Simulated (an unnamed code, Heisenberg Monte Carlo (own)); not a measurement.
## From J_ij to an ordering temperature, by hand: CrCuSe2

The couplings of CrCuSe2 come from one DFT run. What ordering temperature do they give in mean field, and can the program's values be reproduced by hand?

Main program and level: unnamed code; LDA with U = 3.5 eV on Cr d and U = 6 eV on Cu d; plane-wave spin-polarised DFT, collinear, default PAW files, exchange couplings from one run's states.

In doubt: couplings from runs with rigid moments are approximate, which bears on exchange couplings and what follows from them.

**1. Starting point**

The structure is trigonal, space group R3m (No. 160). Conventional cell: a = 3.676 Å, b = 3.676 Å, c = 19.370 Å, α = 90.00°, β = 90.00°, γ = 120.00°. Cr has 6 Se at 2.54 Å nearest. Nearest to Cu lie 4 Se at 2.27 to 2.54 Å. Nearest to Se lie 1 Cu at 2.27 Å and 3 Cr at 2.54 Å. Nearest to Se lie 3 Cu at 2.54 Å and 3 Cr at 2.54 Å. Farther neighbours and most contacts between anions are not listed.

Coordinates:

```cif
data_structure
_symmetry_space_group_name_H-M 'R3m:H'
_symmetry_Int_Tables_number 160
_cell_length_a 3.6760
_cell_length_b 3.6760
_cell_length_c 19.3700
_cell_angle_alpha 90.000
_cell_angle_beta 90.000
_cell_angle_gamma 120.000
_cell_volume 226.68
loop_
_atom_site_label
_atom_site_type_symbol
_atom_site_symmetry_multiplicity
_atom_site_Wyckoff_symbol
_atom_site_fract_x
_atom_site_fract_y
_atom_site_fract_z
_atom_site_occupancy
Cr1 Cr 3 a 0.00000 0.00000 0.00000 1
Cu1 Cu 3 a 0.66667 0.33333 0.18933 1
Se1 Se 3 a 0.66667 0.33333 0.07233 1
Se2 Se 3 a 0.00000 0.00000 0.26100 1
```

**2. The couplings**

input.yaml

```yaml
crystal:
  lattice:
    - [3.676, 2.1223395896, 12.9133333334]
    - [0.0, 2.1223395896, 12.9133333334]
    - [1.838, -1.0611697947, 12.9133333334]
  atoms:
    - { symbol: Cr, position: [0.0, 0.0, 0.0], spin: 3.2 }
    - { symbol: Cr, position: [0.5, 0.0, 0.0], spin: -3.2 }
    - { symbol: Cu, position: [0.928, 0.144, 0.144] }
    - { symbol: Cu, position: [0.428, 0.144, 0.144] }
    - { symbol: Se, position: [0.8695, 0.261, 0.261] }
    - { symbol: Se, position: [0.3695, 0.261, 0.261] }
    - { symbol: Se, position: [0.6305, 0.739, 0.739] }
    - { symbol: Se, position: [0.1305, 0.739, 0.739] }
magnetization:
  spin_polarized: true
kpoints:
  mp_grid: { grid: [4, 8, 8] }
  band_path:
    path:
      - [0.0, 0.0, 0.0]
      - [-0.5, -0.5, -0.5]
      - [-0.5, -0.8288313718, -0.1711686282]
      - [-0.1576627437, -0.5, 0.1711686282]
      - [-0.5, -0.5, 0.0]
      - [0.0, 0.0, 0.0]
      - [0.0, -0.3355843141, 0.3355843141]
    npoints: 11
hamiltonian:
  xc: lda
  hubbard:
    sites:
      - { species: Cr, l: d, u_eff: 3.5, starting_ns: occupation_matrices }
      - { species: Cu, l: d, u_eff: 6.0, starting_ns: occupation_matrices }
scf:
  occupations: { method: fermi_dirac, width: 0.05 }
  lower_state_search: "off"
output:
  write_bands: true
  eigenstates:
    nscf_kmesh: { grid: [4, 8, 8] }
    top_band: c130
    exchange_couplings: { magnetic: [{ species: Cr }] }
checkpoint:
  read: ground.run
```

The run is started by

```bash
> dft run input.yaml --threads 2 --pin off --max-ram 5120MiB --backend cpu --events-out ev --progress --plain --runs-dir out
```

Numbers of over 12 decimals in the logs are rounded to 6 here.

Log:

```text
[...]
k-point 1 ↑: bands = [... 61 lower, 9.7008, 9.8380, 10.1060, 10.3586, 11.4844, 12.1817, 12.8685, 13.2303, ... 14 higher]
  k-point 2 ↑: bands = [... 61 lower, 9.1663, 9.3038, 9.6992, 9.8854, 10.8658, 12.0082, 12.5839, 13.2714, ... 14 higher]
  k-point 34 ↓: bands = [... 61 lower, 10.2747, 10.2747, 10.3609, 10.3609, 12.3377, 12.3377, 12.9552, 12.9552, ... 14 higher]
Occupation matrices written to <dir>
[key lines of the parts left out:]
SCF converged after 13 iterations
Magnetization: -0.0000 μB (65.0000 up, 65.0000 down)
Free energy (F): -41287.309394 eV
Fermi energy:    10.605291 eV
```

The job ended after 9.2 min (2 threads of Arm Neoverse V2, shared host; peak memory 3 GiB).

No rotation is typed; constrained moments failed or did not fit here, and the run fell back to rigid ones.

This run about the antiferromagnetic state, at rigid moments, gave the couplings below. The convention is E = −Σ J_ij e_i·e_j over ordered pairs of unit vectors, so every pair counts twice and J > 0 favours parallel moments. The Cr atoms that carry the moments see the same couplings, so one of them stands for all; s is +1 for neighbours whose moment is parallel in this state and −1 for opposed ones.

```csv
distance (Å),neighbours z,s,J (meV)
3.68,6,+1,4.37
6.37,6,+1,0.535
6.80,6,-1,0.116
7.35,6,+1,-1.49
7.73,6,-1,-0.655
8.56,12,-1,-0.0457
```

Shells beyond 8.56 Å are left out: from this cut on the running sum stays, over the next shells, within 2.5 % of the sum out to 11.0 Å, so closeness to the program's value is partly built in; the exercise shows the formula.

**3. The molecular field**

In mean field each spin sees h = 2 J₀ m along its own direction, with J₀ = Σ z s J (the 2 comes from counting each pair twice). For classical unit spins m = coth x − 1/x with x = h/k_BT, which is x/3 for small x, so order sets in at k_BT = 2 J₀/3.

| distance (Å) | z × s × J | term (meV) | running J₀ (meV) | 2 J₀/3k_B (K) |
| --- | --- | --- | --- | --- |
| 3.68 | 6 × (+1) × (4.37) | 26.2 | 26.2 | 203 |
| 6.37 | 6 × (+1) × (0.535) | 3.21 | 29.4 | 228 |
| 6.80 | 6 × (-1) × (0.116) | -0.696 | 28.7 | 222 |
| 7.35 | 6 × (+1) × (-1.49) | -8.94 | 19.8 | 153 |
| 7.73 | 6 × (-1) × (-0.655) | 3.93 | 23.7 | 184 |
| 8.56 | 12 × (-1) × (-0.0457) | 0.548 | 24.3 | 188 |

With k_B = 0.08617 meV/K: T = 2 × 24.27 / (3 × 0.08617) = 188 K. The program, summing all shells, gives 188 K.

**4. Summary of results**

```json
{"J₀ from the table": "24.3 meV", "mean-field temperature by hand": "188 K", "mean-field temperature of the program": "188 K"}
```

In words: The table gives J₀ = 24.3 meV and a mean-field temperature of 188 K, 0.091 % from the program's value. Summed by distance, the neighbours at 3.68 Å support the order most, with 26.2 meV. The negative terms, 2 of 6, work against the order and lower J₀ by 9.64 meV together. Fluctuations lower the estimate: 91.1 K by Tyablikov, 108 K by Monte Carlo (own code), smoothed heat-capacity peak and 115 K by its susceptibility peak, against 188 K in mean field.

To bear in mind: In sibling runs with other settings (doping; 1 of 1 at rigid moments) this order has 200 K in mean field. This exercise is set only for crystals whose listed pairs give the program's mean-field value within 4 %, so that agreement is no test of the method. Temperatures are for classical spins of fixed length. Couplings at rigid moments can miss size and sign. The cell is a database entry; whether it is the phase that this substance takes at low temperature was not checked, so the results belong to this structure alone. The program's own search for lower states was off in the run that this rests on.

[Logs and program files are shortened in this print: banners, set-up blocks, solver, clock and traceback lines can be left out without a mark of their own.]

[Logs are printed without paths, hosts, clocks, repeated set-up lines and the standing remarks that a program may print on its own settings, such as how far it seeks lower states.]

[Hosts, paths, dates, database ids (printed as entryN), source tags and the programs' standing remarks are cut or masked in the printed files.]

[Where a cell is said to come from a database of computed structures, the database is the Materials Project.]
